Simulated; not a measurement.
# The self-interstitial O_i (8-fold void) in CaO (Fm-3m) at charge 0, part 2 of 2

Wanted: the geometry of O_i (8-fold void) at charge 0 in CaO (Fm-3m), and the states that it brings. We take a cell of 54 host atoms with 1 O put in.

Plane-wave PAW DFT, r2SCAN; relaxation and single points of a defect supercell.

So far: Set-up; Relaxing the atoms, r2SCAN.

## (3) Single point on the relaxed structure

Level of this step: plane-wave PAW DFT, r2SCAN; single point of a neutral defect supercell on the structure relaxed with r2SCAN; PAW set soft_1.

Defect states can disperse in a cell of this size, so the energy is taken again at a 2×2×2 shifted mesh, on the relaxed structure. This run also reports how far each state near the gap is spread, and the spin density at the nuclei.

The sampling is now a 2×2×2 shifted mesh.

The input, q0_M2.point/input.yaml:

```yaml
crystal:
  checkpoint: "../q0_M2.relax.run"
  host: checkpoint
basis:
  ecutwfc: 500
  xc_grid: 2
hamiltonian:
  xc: r2scan
  pseudopotentials: { kind: paw, paw: { folder: soft_1 } }
kpoints:
  mp_grid: { grid: [2, 2, 2], shift: [0.5, 0.5, 0.5] }
magnetization:
  spin_polarized: true
  initial_magnetization: 2
  spin_locking: { lock_magnetization: hard }
scf:
  occupations: { method: fermi_dirac, width: 0.01 }
  max_iter: 60
output:
  forces: true
  eigenvalues: true
  charged_corrections:
    epsilon: 3.85
    static_epsilon: 16.67
    defect_position: [0.083333, 0.75, 0.75]
  eigenstates: { localisation: true }
  populations: true
  efg: {}
  band_densities: [{ bands: [v1, v1] }, { bands: [c1, c1] }]
  write_density: true
  write_potential: true
  volumetric_format: npy
checkpoint:
  read: "../q0_M2.relax.run"
  write: "../q0_M2.point.run"
  compress: false
  write_wavefunctions: false
  write_every: 100000
```

Run with:

```console
$ dft run input.yaml --threads 4 --pin off --max-ram 15073MiB --backend cpu --events-out ev --progress --plain --runs-dir out
```

Numbers of over 12 decimals in the logs are rounded to 6 here.

Log:

```text
[...]
crystal.checkpoint: the structure is that of <dir>, a `relax` run, at its step 8: its result, under r2scan at a charge of 0 e; 55 atoms read, 0 with a starting moment; crystal.structure_sha256 for this input is
[...]
Crystal: 55 atoms, lattice volume = 744.345 Å³
Basis set: ecut = 500 eV, 18883 PW (Γ), exchange–correlation on 150×150×150 points (8 copies of the dense FFT grid, shifted against one another)
Bands: 275, of which v1, the nominal top of the filled ones, is band 219 counted from 1 (218 counted from 0)
Symmetry: 1 space group operations
[...]
k-points: 4 of 8 (time reversal used)
[...]
Stability of the state it starts from, as read at its close in the collinear treatment: not read, because the mixer in use, unlike msr1, does not test its closes by its own steps (another_mixer); its run was given moments
Starting moments: Σ|m| = 2 μB on 55 of 55 sites; this step starts from the density that it was given
[...]
SCF iter   9: F=-65203.366691 eV  HF=-65203.366691 eV  |F-HF|=6.13e-9  |Δ(HF+E_count)|=   3.98e-8  Δρ=1.61e-6 (↑1.14e-6 ↓1.61e-6)  dr2=3.41e-8  dr2_τ=1.04e-9  dr2_m=2.16e-9  M=2.000 μB ∫|m|=2.253 μB  ethr=2.28e-11  ⟨swp⟩=23.5  Hψ=16120  notcnv=0
SCF 1 converged in 9 iterations: F = -65203.366691 eV  dr2 = 3.41e-8
[...]
this state was not tested for a lower state beside it, because the mixer in use, unlike msr1, does not test its closes by its own steps (another_mixer; see scf.mixing.algorithm and scf.lower_state_search)
SCF converged after 9 iterations
Magnetization: 2.0000 μB (220.0000 up, 218.0000 down)
Absolute magnetization: 2.2599 μB (∫|ρ↑−ρ↓|, with the PAW one-centre terms)
[...]
Per-site moments (μB) at R_I (Å): [(0.000161844, 0.959151), (0.00263383, 0.982862), (-4.384832798755334e-5, 0.943754), [... 52 left out ...]
Free energy (F): -65203.366691 eV
[...]
Internal energy: -65203.366691 eV  (E = F + TS)
E sigma→0 (E₀):  -65203.366691 eV
Fermi energy:    8.498644 (↑ 9.759758, ↓ 8.498644) eV
[...]
--- Forces (eV/Å), atoms counted from 1 ---
  atom   1  Ca    -0.00890745     0.00036853     0.00838283
  atom   2  O     -0.00162951    -0.00112329     0.00203889
  [... 2 atoms left out ...]
  atom   5  Ca     0.00149590     0.00134946     0.00979409
  [... 6 atoms left out ...]
  atom  12  O      0.01082625    -0.02184984    -0.00434102
  atom  13  Ca    -0.02550142    -0.02393521     0.01715264
  [... 2 atoms left out ...]
  atom  16  O      0.01729959     0.01665560    -0.02003034
  atom  17  Ca     0.00573842     0.00451590     0.00261542
  atom  18  O      0.00315636     0.00162643     0.00758900
  [... 16 atoms left out ...]
  atom  35  Ca     0.00582226    -0.00011587     0.00750450
  [... 12 atoms left out ...]
  atom  48  O      0.00075856     0.00155727    -0.00003958
  [... 5 atoms left out ...]
  atom  54  O     -0.02440000     0.01532312    -0.00006309
  atom  55  O     -0.01267676    -0.02062912    -0.01172631
  max |Σ_I F_I| component: 5.23e-2 eV/Å
--- PAW observables at the nuclei: V_zz in 10²¹ V/m², potentials from the cell's mean, atoms counted from 1 ---
  [... 8 lines on atoms farther from the defect left out ...]
  atom   5  Ca V_zz =    -2.627171   η = 0.0364   by run symmetry: allowed
            electrostatic potential = -2216.764736 V   contact ρ = 41613.802790 e/Å³   contact ρ_s (e/Å³): all electrons -0.087420, valence -0.084170
  [... 12 lines on atoms farther from the defect left out ...]
  atom  12  O  V_zz =    +6.795624   η = 0.0072   by run symmetry: allowed
[...]
atom  13  Ca V_zz =    -4.505168   η = 0.0022   by run symmetry: allowed
[...]
atom  16  O  V_zz =    -1.879015   η = 0.0053   by run symmetry: allowed
[...]
atom  17  Ca V_zz =    -2.614330   η = 0.0557   by run symmetry: allowed
[...]
atom  18  O  V_zz =    +6.965829   η = 0.0083   by run symmetry: allowed
[...]
atom  35  Ca V_zz =    -2.639968   η = 0.0338   by run symmetry: allowed
[...]
atom  48  O  V_zz =    +0.149579   η = 0.6923   by run symmetry: allowed
[...]
atom  54  O  V_zz =    +6.722362   η = 0.0056   by run symmetry: allowed
[...]
atom  55  O  V_zz =   -14.740648   η = 0.0021   by run symmetry: allowed
[...]
--- Band table (eV; the first three rows and the last of 8) ---
[...]
[... further k-points left out ...]
--- Löwdin populations: 55 sites ---
  site symbol       q [e]    m [muB]
     0     Ca      8.3324    -0.0008
     1      O      7.3665     0.0026
  [... 2 atoms left out ...]
     4     Ca      8.3242    -0.0048
  [... 6 atoms left out ...]
    11      O      7.1653     0.3544
    12     Ca      8.3086    -0.0083
  [... 2 atoms left out ...]
    15      O      7.3630    -0.0008
    16     Ca      8.3243    -0.0047
    17      O      7.1610     0.3613
  [... 16 atoms left out ...]
    34     Ca      8.3241    -0.0048
  [... 12 atoms left out ...]
    47      O      7.3666    -0.0002
  [... 5 atoms left out ...]
    53      O      7.1672     0.3512
    54      O      6.7797     0.9508
  spilling = 0.018146 (of n_electrons = 438.000000)
--- Band densities, each state counted as filled ---
  window                                       electrons  max residual (eV)  cut levels
  bands: [v1, v1]                    1.000000 + 1.000000             2.7e-4           0
  bands: [c1, c1]                    1.000000 + 1.000000             2.8e-4           0
```

Elapsed: 4.4 min, on 4 threads of Arm Neoverse V1, shared host; peak memory 5.3 GiB; 16 min of CPU time.

Reading the cycles: dr2 is the Hartree energy of the density residual (eV), the measure of convergence; HF is the Harris–Foulkes estimate of the energy, which meets the free energy F at convergence.

Under r2SCAN at a 2×2×2 shifted mesh the largest force component on this structure is 0.03 eV/Å.

States next to the filling edge at the first k-point, on the run's own zero (eigenstates.tsv). The participation number counts the atoms that a state is spread over, of 55; bands count from 0.

```
spin  band  energy (eV)  occupation  participation  largest share on  share
down   212        7.153        1.00           17.2               O16   0.15
down   213        7.243        1.00           20.4               O16   0.13
down   214        7.337        1.00           11.7               O16   0.24
down   215        7.404        1.00           25.8               O16   0.08
down   216        7.420        1.00           28.2               O16   0.08
down   217        7.785        1.00            8.2               O55   0.18
down   218        9.228        0.00            3.7               O55   0.41
down   219        9.250        0.00            3.8               O55   0.40
down   220       12.251        0.00           46.2              Ca47   0.03
down   221       12.277        0.00           46.1              Ca17   0.04
down   222       12.369        0.00           43.8              Ca47   0.04
  up   214        7.217        1.00           23.7               O16   0.10
  up   215        7.316        1.00           20.2               O18   0.10
  up   216        7.324        1.00           20.0               O55   0.10
  up   217        7.366        1.00           14.8               O18   0.18
  up   218        7.454        1.00           15.7               O12   0.13
  up   219        7.471        1.00            6.2               O16   0.38
  up   220       12.243        0.00           46.3              Ca47   0.03
  up   221       12.264        0.00           46.2              Ca17   0.03
  up   222       12.348        0.00           44.0              Ca19   0.04
  up   223       12.704        0.00           44.9              Ca15   0.03
  up   224       12.730        0.00           44.9              Ca15   0.03
```

Under r2SCAN at the first k-point of a 2×2×2 shifted mesh, the highest filled state is spin down, spread over 8 of 55 atoms, and the lowest empty one, 1.44 eV above it, is spin down, spread over 4 of 55 atoms.

Löwdin populations of the atoms near the centre, and their excess over far atoms of the same element, which can also hold differences between inequivalent host sites (the log counts sites from 0):

```
atom  distance from the centre (Å)  electrons  excess
 O55                          0.34      6.780  -0.588
 Ca5                          2.09      8.324  -0.011
Ca17                          2.09      8.324  -0.011
Ca35                          2.10      8.324  -0.011
 O18                          2.29      7.161  -0.207
 O54                          2.29      7.167  -0.200
 O12                          2.29      7.165  -0.202
 O16                          2.30      7.363  -0.005
```

The largest moments in the atoms' spheres: O55 0.89, O18 0.33, O12 0.33, O54 0.33, O24 0.01, O6 0.01 μB.

Isotropic hyperfine couplings from the contact spin densities (Fermi contact term with core polarisation, no dipolar part), the largest:

```
atom  isotope  distance from the centre (Å)  contact spin density (e/Å³)  A (MHz)
 O18      17O                          2.29                        0.801    -36.0
 O12      17O                          2.29                        0.780    -35.0
 O55      17O                          0.34                        0.775    -34.8
 O54      17O                          2.29                        0.768    -34.5
Ca13     43Ca                          2.40                       -0.177      3.9
Ca35     43Ca                          2.10                      -0.0888      2.0
 Ca5     43Ca                          2.09                      -0.0874      2.0
Ca17     43Ca                          2.09                      -0.0820      1.8
Ca29     43Ca                          4.02                       0.0590     -1.3
Ca23     43Ca                          4.01                       0.0590     -1.3
```

Spin density in the ac plane at fractional y = 0.750, through the centre, with atoms of O within 0.45 Å of it.

Ten even steps from '_' (0.0 e/Å³) to '@' (1.2 e/Å³), each cell a mean:
```
__________________________________________________________
__________________________________________________________
__________________________________________________________
..::..____________________________________________________
==@@@@==__________________________________________________
..++**++..________________________________________________
__________________________________________________________
__________________________________________________________
__________________________________________________________
__________________________________________________________
__________________________________________________________
__________________________________________________________
__________________________________________________________
__________________________________________________________
__________________________________________________________
__________________________________________________________
__________________________________________________________
__________________________________________________________
__________________________________________________________
__________________________________________________________
__________________________________________________________
__________________________________________________________
__________________________________________________________
__________________________________________________________
```
Columns run along a (10.2 Å), rows up along c (10.2 Å). Atoms in or near the plane, at fractional coordinates: O at (0.07, 0.79).

Electrostatic potential energy in the ac plane at fractional y = 0.750, through the centre, with atoms of O within 0.45 Å of it. With pseudopotentials it is smooth inside the atoms' cores, unlike the true potential.

Ten even steps from '_' (-17 eV) to '@' (12 eV), each cell a mean:
```
++##%%@@@@@@%%++..__::**%%@@@@@@##--____==%%@@@@@@@@##++==
##%%@@@@@@@@@@%%++::--**%%@@@@@@%%**--::==##@@@@@@@@@@%%##
%%%%@@@@@@@@@@@@%%##**##%%@@%%##@@@@##****%%@@@@@@@@@@@@@@
::..==%%@@@@@@@@@@@@%%%%@@@@%%**##@@@@@@%%%%@@@@@@@@@@@@@@
..____::@@@@@@@@@@@@@@@@@@@@@@@@@@@@@@@@@@@@@@@@@@@@@@@@@@
**______++@@@@%%@@@@@@@@@@@@@@@@%%%%@@@@@@@@@@@@@@@@%%@@@@
%%##----##%%##****##%%@@@@@@@@%%##****##%%@@@@@@@@%%****##
++%%@@@@@@%%##==..--**%%@@@@@@%%**::..--##%%@@@@@@##++::::
..++%%@@@@@@%%==____::**%%@@@@@@##--____==##@@@@@@%%++..__
..==##@@@@@@@@##==..::++%%@@@@@@%%**--::==##@@@@@@@@%%++::
****%%@@@@@@@@@@%%****##%%@@%%##@@@@##****##@@@@##%%@@%%##
%%%%%%@@@@%%%%@@@@@@%%%%@@@@%%**##@@@@@@%%%%@@@@%%**%%@@@@
@@@@@@@@@@@@%%@@@@@@@@@@@@@@@@@@%%@@@@@@@@@@@@@@@@@@@@@@@@
@@@@@@@@@@@@@@%%@@@@@@@@@@@@@@@@%%%%@@@@@@@@@@@@@@@@%%%%@@
%%%%@@@@@@%%##****##%%@@@@@@@@%%**++**##%%@@@@@@@@##**++**
==##@@@@@@%%##==..--**%%@@@@@@%%++::..--##%%@@@@@@##==....
..++%%@@@@@@%%==____::**@@@@@@@@##::____==%%@@@@@@%%**::__
::++##@@@@@@@@##==..::++%%@@@@@@%%**--::==##@@@@@@@@%%**--
**##%%@@%%##%%@@%%****##%%@@%%##@@@@%%****%%@@@@##%%@@%%##
%%%%@@@@@@####@@@@@@%%%%@@@@%%**##@@@@@@%%%%@@@@%%##%%@@@@
@@@@@@@@@@@@%%@@@@@@@@@@@@@@@@@@%%@@@@@@@@@@@@@@@@%%%%@@@@
@@@@@@@@@@@@@@%%@@@@@@@@@@@@@@@@%%%%@@@@@@@@@@@@%%%%####%%
##%%@@@@@@%%##****##%%@@@@@@@@%%##****##%%@@@@@@%%##++==++
++##@@@@@@%%##==..::**%%@@@@@@%%++::..==##%%@@@@@@##++::::
```
Columns run along a (10.2 Å; values clipped at the 3rd and 97th percentile), rows up along c (10.2 Å). Atoms in or near the plane, at fractional coordinates: O at (0.07, 0.79).

Valence density in the ac plane at fractional y = 0.750, through the centre, with atoms of O within 0.45 Å of it. It is the smooth field of the valence electrons, not physical close to the nuclei.

Values in e/Å³, 13 rows by 16 columns, each cell a mean:
```
0.3 0.1 0.2 0.3 0.8 1.2 0.3 0.3 0.3 0.6 1.4 0.6 0.2 0.2 0.2 0.5
1.0 0.5 0.4 0.7 0.4 0.3 0.2 0.5 1.0 0.5 0.2 0.2 0.3 0.6 0.3 0.3
3.3 4.8 0.8 0.3 0.3 0.1 0.1 0.1 0.5 0.5 0.1 0.1 0.1 0.3 0.3 0.4
0.7 2.3 1.0 0.2 0.4 0.2 0.1 0.0 0.1 0.4 0.3 0.1 0.0 0.1 0.3 0.4
0.8 0.2 0.2 0.2 1.1 1.2 0.2 0.2 0.2 0.7 1.5 0.5 0.1 0.2 0.4 1.5
0.6 0.2 0.3 0.4 0.3 0.6 0.3 0.5 0.8 0.4 0.5 0.4 0.3 0.7 0.5 0.5
0.1 0.1 0.4 0.7 0.4 0.1 0.1 0.2 0.8 0.6 0.1 0.1 0.1 0.6 0.7 0.2
0.1 0.0 0.1 0.3 0.4 0.1 0.0 0.1 0.2 0.4 0.2 0.1 0.0 0.1 0.3 0.3
0.6 0.1 0.1 0.2 1.1 0.9 0.1 0.1 0.2 0.9 1.2 0.3 0.1 0.1 0.4 1.3
0.8 0.3 0.5 0.4 0.6 1.1 0.4 0.4 0.5 0.4 0.9 0.5 0.3 0.5 0.4 0.7
0.1 0.2 0.6 1.0 0.4 0.1 0.1 0.4 1.0 0.6 0.2 0.1 0.2 0.8 0.8 0.2
0.1 0.0 0.1 0.3 0.3 0.1 0.0 0.1 0.3 0.4 0.2 0.0 0.1 0.2 0.4 0.2
0.2 0.1 0.1 0.2 0.8 0.5 0.1 0.1 0.1 0.6 0.7 0.1 0.1 0.1 0.4 0.8
```
Columns run along a (10.2 Å), rows up along c (10.2 Å). Atoms in or near the plane, at fractional coordinates: O at (0.07, 0.79).

From the caveats of place-levels on the r2SCAN run of this state at a 2×2×2 shifted mesh, each cut to its opening words:

- charge 0 (2 μB): its displacements don't fall off away from the defect: farther atoms stand 0.014 Å off the host's places
- charge 0 (2 μB): flagged: stability check not made

## (4) Summary of results

- charge: 0
- total moment: 2.00 μB, locked in the input
- energy over the lowest state of this charge, uncorrected: 1.83 eV
- energy gained in the first finished relaxation of this state as set up: 2.31 eV, from the start as set up
- largest displacement from the places given at the start: 0.34 Å
- neighbours of O55: Ca 2.07, O 2.20, O 2.21, O 2.21, Ca 2.23, Ca 2.24, Ca 2.24 Å
- highest filled state at the first k-point: spin down, spread over 8 of 55 atoms
- lowest empty state at the first k-point: 1.44 eV above it, spin down, spread over 4 of 55 atoms
- largest moment in an atom's sphere: 0.89 μB on O55
- largest contact hyperfine coupling: -36 MHz (17O, O18)

**Reading.** At charge 0 the cell relaxes by 2.31 eV from its start (a figure that depends in part on that start) in its first finished relaxation; after the last one (r2SCAN) atoms stand up to 0.34 Å from the places given at the start; at the first k-point the highest filled state is spread over 8 of 55 atoms and the lowest empty one lies 1.44 eV above it. place-levels (r2SCAN) holds charge 0 at 0 μB (lowest) and 2 μB (1.83 eV over the lowest), and puts (+1/0) at 0.00 eV (with band filling) and (0/−1) at 2.94 eV (no change of the lowest state) above the valence top, with a gap of 4.20 eV. Another run of this charge, with another spin or start, lies 1.83 eV lower under r2SCAN at a 2×2×2 shifted mesh, so this is not the ground state. The energy fell by 2.313 eV from the randomly displaced start; against the sites as typed, O55 ends farthest off, by 0.34 Å, once the mean shift is taken out. Limits: r2SCAN makes the gap too small and tends to spread out bound carriers.

[Logs are printed without paths, hosts, clocks, repeated set-up lines and the standing remarks that a program may print on its own settings, such as how far it seeks lower states.]

[Hosts, paths, dates, database ids (printed as entryN), source tags and the programs' standing remarks are cut or masked in the printed files.]

[A defect's name tells the site on which it was built; relaxed atoms can leave that site.]

[For some hosts the program warned that the k-mesh of the response run may be too coarse for force constants and the static dielectric constant; such warnings are not shown here.]
